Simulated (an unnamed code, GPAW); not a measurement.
# Accuracy in the optics of PtSe2 (model structure)

Settings are changed, step by step, from a base run on PtSe2 (model structure). The cell was made here by substitution or stacking, whether or not such a phase is known. The cell is first relaxed with the unnamed code.

Calculated with GPAW 26.7.0; DFT, PBE, plane-wave PAW (GPAW data sets), scalar-relativistic, RPA, optical limit.

## 1. The structure

The cell holds 3 atoms: 1 Pt and 2 Se. Cell: a = 3.695 Å, b = 3.695 Å, c = 28.592 Å, α = 90.0°, β = 90.0°, γ = 120.0°. All Te replaced by Se in a single layer of Te2Pt. Vacuum lies along c. The height across the vacuum is the one that the program set for its solve, not the one typed.

## 2. Relaxation

The structure was built or cut out here, so it is relaxed before any spectrum is computed.

This step: DFT, PBE, plane-wave PAW, default files, scalar-relativistic, relaxation (unnamed code).

input.yaml reads:

```yaml
crystal:
  lattice:
    - [3.69465049, 0.0, 0.0]
    - [-1.84732524, 3.19966118, 0.0]
    - [0.0, 0.0, 18.6005]
  atoms:
    - { symbol: Pt, position: [0.33333333, 0.66666667, 0.5] }
    - { symbol: Se, position: [0.0, 0.0, 0.56440672] }
    - { symbol: Se, position: [0.66666667, 0.33333333, 0.43559328] }
  periodic: [true, true, false]
kpoints:
  mp_grid: { grid: [7, 7, 1] }
scf:
  occupations: { method: fermi_dirac, width: 0.05 }
hamiltonian:
  xc: pbe
output:
  forces: true
  stress: true
  write_density: true
  write_potential: true
  elf: true
  volumetric_format: npy
relax:
  f_tol: 0.02
  max_steps: 50
  cell: {}
```

On the command line:

```bash
dft run input.yaml --threads 1 --pin off --max-ram 4096MiB --backend cpu --events-out ev --progress --plain --runs-dir out
```

Numbers of over 12 decimals in the logs are rounded to 6 here.

The log of the run:

```text
[...]
F+E_penalty+E_count = -23462.36289267 eV   max|allowed force component| = 4.293e-3 eV/Å   (the final SCF, on the basis selected at the relaxed cell)
  cell:  # Å, volume = 347.9148 Å³
    - [3.748426, -2.9287680415582445e-9, 0]
    - [-1.874213, 3.246232, 0]
    - [0, 0, 28.59198878144]
  atoms:
    - { symbol: Pt, position: [0.333333, 0.666667, 0.325275] }
    - { symbol: Se, position: [1.2650778414411826e-18, -4.630506277322535e-19, 0.371000] }
    - { symbol: Se, position: [0.666667, 0.333333, 0.279549] }
[key lines of the parts left out:]
SCF converged after 8 iterations
Free energy (F): -23462.362893 eV
Fermi energy:    -4.952596 eV
P = ½ c Tr σ = -0.0041 N/m
```

The job ended after 35 s (1 thread of Intel Xeon 6975P-C (Granite Rapids), shared host; peak memory 0.6 GiB).

With the open boundary the program solves in a cell lengthened to 28.6 Å along the normal; volumes below are of that cell.

Step by step:

| step | energy less that of the first step (eV) | largest force component (eV/Å) | volume (Å³) |
| --- | --- | --- | --- |
| 1 | 0.0000 | 1.8225 | 338.00 |
| 2 | -0.1990 | 0.7770 | 343.36 |
| 3 | -0.2589 | 0.0974 | 347.66 |
| 4 | -0.2597 | 0.0045 | 347.91 |
| 5* | -0.2601 | 0.0043 | 347.91 |

Relaxation steps marked * repeat the geometry before them on a plane-wave basis chosen anew for their cell, so energy and pressure can jump there.

The run keeps the 12 symmetry operations that it works with, so distortions that break them were not tested.

| cell as run | before | after | change |
| --- | --- | --- | --- |
| a (Å) | 3.695 | 3.748 | +1.5 % |
| b (Å) | 3.695 | 3.748 | +1.5 % |

The atoms that moved most (Å, along periodic axes as changes of fractional coordinates times the final cell, across vacuum about the mean position):

| atom | dx | dy | dz | length |
| --- | --- | --- | --- | --- |
| Se2 | 0.000 | 0.000 | 0.109 | 0.109 |
| Se3 | 0.000 | 0.000 | -0.109 | 0.109 |

Final coordinates:

```xyz
3
Lattice="3.7484 0.0000 0.0000 -1.8742 3.2462 0.0000 0.0000 0.0000 28.5920" Properties=species:S:1:pos:R:3
Pt    0.0000    2.1642    9.3003
Se    0.0000    0.0000   10.6076
Se    1.8742    1.0821    7.9929
```

The relaxation ends with a largest force component of 0.0043 eV/Å.

## 3. Ground state

The self-consistent density comes first; it also tells whether there is a gap, which decides the occupations and the need for a Drude term.

This step: DFT, PBE, plane-wave PAW (GPAW data sets), scalar-relativistic, ground state (GPAW 26.7.0).

The cell differs from the one that the last finished run ended in (c 28.592 → 18.601 Å).

gs.py reads:

```python
from ase import Atoms
from ase.dft.bandgap import bandgap
from gpaw import GPAW, PW, FermiDirac

atoms = Atoms(['Pt', 'Se', 'Se'],
              cell=[[3.74842602, 0.00000000, 0.00000000],
                    [-1.87421301, 3.24623216, 0.00000000],
                    [0.00000000, 0.00000000, 18.60050000]],
              scaled_positions=[[0.33333333, 0.66666667, 0.50000000],
                                [0.00000000, 1.00000000, 0.57028713],
                                [0.66666667, 0.33333333, 0.42971287]],
              pbc=[True, True, False])
atoms.calc = GPAW(mode=PW(500), xc='PBE', kpts={'size': (7, 7, 1), 'gamma': True},
                  occupations=FermiDirac(0.05), maxiter=150, txt='gs.txt')
print('energy (eV)', atoms.get_potential_energy())
print('Fermi level (eV)', atoms.calc.get_fermi_level())
print('valence electrons', atoms.calc.get_number_of_electrons())
print('gap (eV)', bandgap(atoms.calc, output=None)[0])
print('direct gap (eV)', bandgap(atoms.calc, direct=True, output=None)[0])
atoms.calc.write('gs.gpw')
```

On the command line:

```bash
OMP_NUM_THREADS=1 python gs.py
```

The log of the run:

```text
__  _  _
 | _ |_)|_||  |
 |__||  | ||/\| - 26.7.0

Versions:
  Python: 3.12.14
  ASE:    3.29.0
  Numpy:  2.5.5
  Scipy:  1.18.1
  Libxc:  7.0.0

Input parameters:
  mode=PW(ecut=500.0),
  kpts=MonkhorstPack(size=(7, 7, 1), gamma=True),
  maxiter=150,
  occupations=Occupations(name='fermi-dirac', width=0.05, fixmagmom=False),
  xc=XC(name='PBE')

Diagonalizing LCAO Hamiltonian
Converting LCAO to pw mode

         Se

[...]
|         18 |         3.390 |     0.000 |
|         19 |         3.448 |     0.000 |

Gap: 1.507 eV
Transition (v -> c):
  (s=0, k=0, n=13, [0.00, 0.00, 0.00]) -> (s=0, k=9, n=14, [0.29, 0.00, 0.00])
Direct/indirect transitions are different
Direct gap: 1.678 eV
Transition at: (s=0, k=8, n=13, [0.29, -0.14, 0.00])
vacuum-level: 3.481  # V

--- standard output ---
energy (eV) -14.572598
Fermi level (eV) -1.491133
valence electrons 28.0
gap (eV) 1.506702
direct gap (eV) 1.678356
[key lines of the parts left out:]
Converged in 15 steps
Free energy:     -14.572598
dipole moment: (-7.143591, -11.801402, 0.000141)  # |e|*Ang
```

Read-outs, printed or worked out from the files:

```
energy                 : -14.57 eV
Fermi energy           : -1.491 eV
gap on the k-mesh      : 1.507 eV
direct gap on the mesh : 1.678 eV
electrons              : 28
```

There is a gap, 1.51 eV on this mesh (points off the mesh can give less), so no carriers' term is needed.

## 4. Bands for the response

At the fixed density, many empty bands are solved on the mesh of the response, since the spectrum sums over them.

This step: DFT, PBE, plane-wave PAW (GPAW data sets), scalar-relativistic, bands at fixed density (GPAW 26.7.0).

nscf.py reads:

```python
from ase.dft.bandgap import bandgap
from gpaw import GPAW, FermiDirac

calc = GPAW('gs.gpw').fixed_density(kpts={'size': (18, 18, 1), 'gamma': True}, nbands=33, convergence={'bands': 27},
                                    occupations=FermiDirac(0.001), txt='nscf.txt')
print('gap (eV)', bandgap(calc, output=None)[0])
print('direct gap (eV)', bandgap(calc, direct=True, output=None)[0])
calc.write('full.gpw', mode='all')
```

On the command line:

```bash
OMP_NUM_THREADS=1 python nscf.py
```

The log of the run:

```text
Diagonalizing LCAO Hamiltonian
Converting LCAO to pw mode
convergence criteria:
- Maximum integral of absolute [eigenst]ate change: 4e-08 eV^2 / valence electron
maximum number of iterations: 150

SCF iterations
|iter     |      energy | eigst |  dens |
|iter:   1||             | +2.50 |       |
|iter:   2||             | +0.99 |       |
|iter:   3||             | -0.34 |       |
[...]
|iter:   8||             | -6.56 |       |
|iter:   9||             | -7.34 |       |
|iter:  10||             | -7.79c|       |
SCF steps: 10
  __  _  _
 | _ |_)|_||  |
 |__||  | ||/\| - 26.7.0

Versions:
  Python: 3.12.14
  ASE:    3.29.0
  Numpy:  2.5.5
  Scipy:  1.18.1
  Libxc:  7.0.0

Input parameters:
  mode=PW(ecut=500.0),
  convergence={'bands': 27},
  gpts=array([20, 20, 96]),
  kpts=MonkhorstPack(size=(18, 18, 1), gamma=True),
  maxiter=150,
  nbands=33,
  occupations=Occupations(name='fermi-dirac', width=0.001, fixmagmom=False),
  parallel={},
  xc=XC(name='PBE')

--- standard output ---
gap (eV) 1.360486
direct gap (eV) 1.484248
```

Read-outs, printed or worked out from the files:

```
gap on the k-mesh      : 1.360 eV
direct gap on the mesh : 1.484 eV
```

## 5. Dielectric function, RPA

Local fields let the induced charge screen the field inside the cell, which as a rule lowers ε, most along directions where the density is uneven.

This step: DFT, PBE, plane-wave PAW (GPAW data sets), scalar-relativistic, RPA, optical limit (GPAW 26.7.0).

df.py reads:

```python
from gpaw.response.df import DielectricFunction

df = DielectricFunction('full.gpw', frequencies={'type': 'nonlinear', 'domega0': 0.03, 'omega2': 8},
                        ecut=30,
                        eta=0.15,
                        nbands=27,
                        truncation='2D',
                        txt='df.txt')
for direction in ['x', 'z']:
    df.get_polarizability(xc='RPA', direction=direction, filename=f'df_{direction}.csv')
```

On the command line:

```bash
OMP_NUM_THREADS=1 python df.py
```

The log of the run:

```text
Using integrator: PointIntegrator
NonLinearFrequencyDescriptor(from 0.000 to 65.392 eV, 498 points)
Nonperiodic BCs:  [False False  True]
Using integrator: PointIntegrator
NonLinearFrequencyDescriptor(from 0.000 to 65.392 eV, 498 points)
Nonperiodic BCs:  [False False  True]

Calculating chi0 body with:
    Ground state adapter containing:
    Number of spins: 1
    Number of kpoints: 324
    Number of irreducible kpoints: 91
    Number of completely occupied states: 14
    Number of partially occupied states: 14

    Linear response parametrization:
    q_c: [0.0, 0.0, 0.0]
[...]
Calculating chi0 optical extensions with:
    Ground state adapter containing:
    Number of spins: 1
    Number of kpoints: 324
    Number of irreducible kpoints: 91
    Number of completely occupied states: 14
    Number of partially occupied states: 14

    Linear response parametrization:
    Number of frequency points: 498
    Planewave cutoff: 30.0
    Number of bands: 27
    Number of planewaves: 95
    Broadening (eta): 0.15
Integrating chi0 head and wings.

Symmetries of q_c:
    Direct symmetries (Uq -> q): 2
    Indirect symmetries (TUq -> q): 2
In total 4 allowed symmetries.

91 groups of equivalent kpoints. 71.913580% reduction.

Integral kind: spectral function wings
```

Read-outs, printed or worked out from the files:

```
static polarisability along x : 7.154 Å
strongest absorbance peak     : 2.014 eV
peak absorbance               : 12.01 %
```

Values under the direct gap are tails of Lorentzian lines. Table of absorbance of the free sheet, E ∥ x by photon energy; read off at these points:

| photon energy (eV) | absorbance of the free sheet, E ∥ x (%) |
| --- | --- |
| 0.00 | 0 |
| 0.10 | 0.00271 |
| 0.20 | 0.0109 |
| 0.30 | 0.0250 |
| 0.40 | 0.0463 |
| 0.50 | 0.0764 |
| 0.60 | 0.118 |
| 0.70 | 0.174 |
| 0.80 | 0.253 |
| 0.90 | 0.364 |
| 1.00 | 0.527 |
| 1.10 | 0.777 |
| 1.20 | 1.19 |
| 1.30 | 1.93 |
| 1.40 | 3.36 |
| 1.50 | 5.71 |
| 1.60 | 8.31 |
| 1.70 | 10.5 |
| 1.80 | 11.9 |
| 1.90 | 11.8 |
| 2.00 | 12.0 |
| 2.02 | 12.0 |
| 2.10 | 11.4 |
| 2.20 | 9.90 |
| 2.30 | 9.14 |
| 2.40 | 9.31 |
| 2.50 | 9.94 |
| 2.60 | 10.4 |
| 2.70 | 10.8 |
| 2.80 | 11.4 |
| 2.82 | 11.4 |
| 2.90 | 10.9 |
| 3.00 | 10.1 |
| 3.10 | 9.84 |
| 3.20 | 9.35 |
| 3.30 | 8.83 |
| 3.40 | 9.25 |
| 3.50 | 9.82 |
| 3.55 | 9.90 |
| 3.60 | 9.79 |
| 3.70 | 9.41 |
| 3.80 | 9.28 |
| 3.90 | 8.45 |
| 4.00 | 7.60 |
| 4.10 | 7.23 |
| 4.20 | 6.83 |
| 4.30 | 6.33 |
| 4.40 | 6.08 |
| 4.50 | 6.22 |
| 4.60 | 6.36 |
| 4.70 | 6.28 |
| 4.80 | 6.16 |
| 4.90 | 6.36 |
| 5.00 | 6.50 |
| 5.10 | 6.52 |
| 5.20 | 6.29 |
| 5.30 | 5.95 |
| 5.40 | 5.80 |
| 5.50 | 6.23 |

The most distinct maxima of the absorbance of the free sheet, E ∥ x lie at 2.02 and 2.82 eV, the highest at 2.02 eV. 

## 6. Broadening, 0.5 eV

The broadening is typed; it stands in for lifetimes and for the finite mesh, and it sets peak heights.

df.py reads:

```python
from gpaw.response.df import DielectricFunction

df = DielectricFunction('full.gpw', frequencies={'type': 'nonlinear', 'domega0': 0.03, 'omega2': 8},
                        ecut=30,
                        eta=0.5,
                        nbands=27,
                        truncation='2D',
                        txt='df.txt')
for direction in ['x']:
    df.get_polarizability(xc='RPA', direction=direction, filename=f'df_{direction}.csv')
```

On the command line:

```bash
OMP_NUM_THREADS=1 python df.py
```

The log of the run:

```text
Using integrator: PointIntegrator
NonLinearFrequencyDescriptor(from 0.000 to 65.392 eV, 498 points)
Nonperiodic BCs:  [False False  True]
Using integrator: PointIntegrator
NonLinearFrequencyDescriptor(from 0.000 to 65.392 eV, 498 points)
Nonperiodic BCs:  [False False  True]

Calculating chi0 body with:
    Ground state adapter containing:
    Number of spins: 1
    Number of kpoints: 324
    Number of irreducible kpoints: 91
    Number of completely occupied states: 14
    Number of partially occupied states: 14

    Linear response parametrization:
    q_c: [0.0, 0.0, 0.0]
[...]
Calculating chi0 optical extensions with:
    Ground state adapter containing:
    Number of spins: 1
    Number of kpoints: 324
    Number of irreducible kpoints: 91
    Number of completely occupied states: 14
    Number of partially occupied states: 14

    Linear response parametrization:
    Number of frequency points: 498
    Planewave cutoff: 30.0
    Number of bands: 27
    Number of planewaves: 95
    Broadening (eta): 0.5
Integrating chi0 head and wings.

Symmetries of q_c:
    Direct symmetries (Uq -> q): 2
    Indirect symmetries (TUq -> q): 2
In total 4 allowed symmetries.

91 groups of equivalent kpoints. 71.913580% reduction.

Integral kind: spectral function wings
```

This step gave:

| Property | Result |
| --- | --- |
| static polarisability along x | 6.858 Å |
| strongest absorbance peak | 2.866 eV |
| peak absorbance | 9.171 % |

The runs together. Absorbance of the free sheet against photon energy; read off at these points:

| photon energy (eV) | base run (%) | broadening, 0.5 eV (%) |
| --- | --- | --- |
| 0.000 | 0 | 0 |
| 0.250 | 0.0171 | 0.0502 |
| 0.500 | 0.0764 | 0.218 |
| 0.750 | 0.210 | 0.565 |
| 1.000 | 0.527 | 1.24 |
| 1.250 | 1.50 | 2.50 |
| 1.500 | 5.71 | 4.55 |
| 1.750 | 11.4 | 6.76 |
| 2.000 | 12.0 | 8.10 |
| 2.250 | 9.37 | 8.56 |
| 2.500 | 9.94 | 8.84 |
| 2.750 | 11.2 | 9.13 |
| 2.819 | 11.4 | 9.16 |
| 2.859 | 11.2 | 9.17 |
| 3.000 | 10.1 | 9.12 |
| 3.250 | 9.02 | 8.93 |
| 3.500 | 9.82 | 8.76 |
| 3.552 | 9.90 | 8.71 |
| 3.750 | 9.37 | 8.45 |
| 4.000 | 7.60 | 7.92 |
| 4.250 | 6.58 | 7.39 |
| 4.500 | 6.22 | 7.08 |
| 4.750 | 6.18 | 6.99 |
| 5.000 | 6.50 | 7.07 |
| 5.250 | 6.12 | 7.31 |
| 5.500 | 6.23 | 7.96 |

The static polarisability goes from 7.15 to 6.86 Å and the strongest peak, at 2.01 eV before, now lies at 2.87 eV (another peak of like height takes the lead).

## 7. Local-field cutoff, 15 eV

Local fields come from the short-wavelength part of the response; the cutoff sets how many plane waves describe it.

df.py reads:

```python
from gpaw.response.df import DielectricFunction

df = DielectricFunction('full.gpw', frequencies={'type': 'nonlinear', 'domega0': 0.03, 'omega2': 8},
                        ecut=15,
                        eta=0.15,
                        nbands=27,
                        truncation='2D',
                        txt='df.txt')
for direction in ['z']:
    df.get_polarizability(xc='RPA', direction=direction, filename=f'df_{direction}.csv')
```

On the command line:

```bash
OMP_NUM_THREADS=1 python df.py
```

The log of the run:

```text
Using integrator: PointIntegrator
NonLinearFrequencyDescriptor(from 0.000 to 65.392 eV, 498 points)
Nonperiodic BCs:  [False False  True]
Using integrator: PointIntegrator
NonLinearFrequencyDescriptor(from 0.000 to 65.392 eV, 498 points)
Nonperiodic BCs:  [False False  True]

Calculating chi0 body with:
    Ground state adapter containing:
    Number of spins: 1
    Number of kpoints: 324
    Number of irreducible kpoints: 91
    Number of completely occupied states: 14
    Number of partially occupied states: 14

    Linear response parametrization:
    q_c: [0.0, 0.0, 0.0]
[...]
Calculating chi0 optical extensions with:
    Ground state adapter containing:
    Number of spins: 1
    Number of kpoints: 324
    Number of irreducible kpoints: 91
    Number of completely occupied states: 14
    Number of partially occupied states: 14

    Linear response parametrization:
    Number of frequency points: 498
    Planewave cutoff: 15.0
    Number of bands: 27
    Number of planewaves: 29
    Broadening (eta): 0.15
Integrating chi0 head and wings.

Symmetries of q_c:
    Direct symmetries (Uq -> q): 2
    Indirect symmetries (TUq -> q): 2
In total 4 allowed symmetries.

91 groups of equivalent kpoints. 71.913580% reduction.

Integral kind: spectral function wings
```

The local-field cutoff is low, so local fields may not be converged.

The runs together. Im polarisability per area against photon energy; read off at these points:

| photon energy (eV) | base run (Å) | local-field cutoff, 15 eV (Å) |
| --- | --- | --- |
| 0.00 | 0 | 0 |
| 0.20 | 3.5e-4 | 3.6e-4 |
| 0.40 | 7.3e-4 | 7.4e-4 |
| 0.60 | 0.00115 | 0.00117 |
| 0.80 | 0.00167 | 0.00170 |
| 1.00 | 0.00236 | 0.00240 |
| 1.20 | 0.00343 | 0.00348 |
| 1.40 | 0.00549 | 0.00557 |
| 1.60 | 0.0103 | 0.0105 |
| 1.80 | 0.0209 | 0.0214 |
| 2.00 | 0.0343 | 0.0352 |
| 2.20 | 0.0407 | 0.0415 |
| 2.40 | 0.0513 | 0.0522 |
| 2.55 | 0.0559 | 0.0565 |
| 2.60 | 0.0539 | 0.0543 |
| 2.80 | 0.0443 | 0.0445 |
| 3.00 | 0.0370 | 0.0375 |
| 3.20 | 0.0354 | 0.0377 |
| 3.40 | 0.0408 | 0.0444 |
| 3.60 | 0.0551 | 0.0595 |
| 3.76 | 0.0627 | 0.0653 |
| 3.80 | 0.0627 | 0.0651 |
| 4.00 | 0.0574 | 0.0598 |
| 4.20 | 0.0548 | 0.0548 |
| 4.40 | 0.0375 | 0.0364 |
| 4.60 | 0.0236 | 0.0230 |
| 4.80 | 0.0209 | 0.0207 |
| 5.00 | 0.0314 | 0.0314 |
| 5.20 | 0.0580 | 0.0581 |
| 5.40 | 0.0836 | 0.0825 |

(Part 1 of 2 ends here.)

[Machine, clock and banner lines and Python warnings are left out of the logs.]

[Logs are printed without paths, hosts, clocks, repeated set-up lines and the standing remarks that a program may print on its own settings, such as how far it seeks lower states.]

[Hosts, paths, dates, database ids (printed as entryN), source tags and the programs' standing remarks are cut or masked in the printed files.]
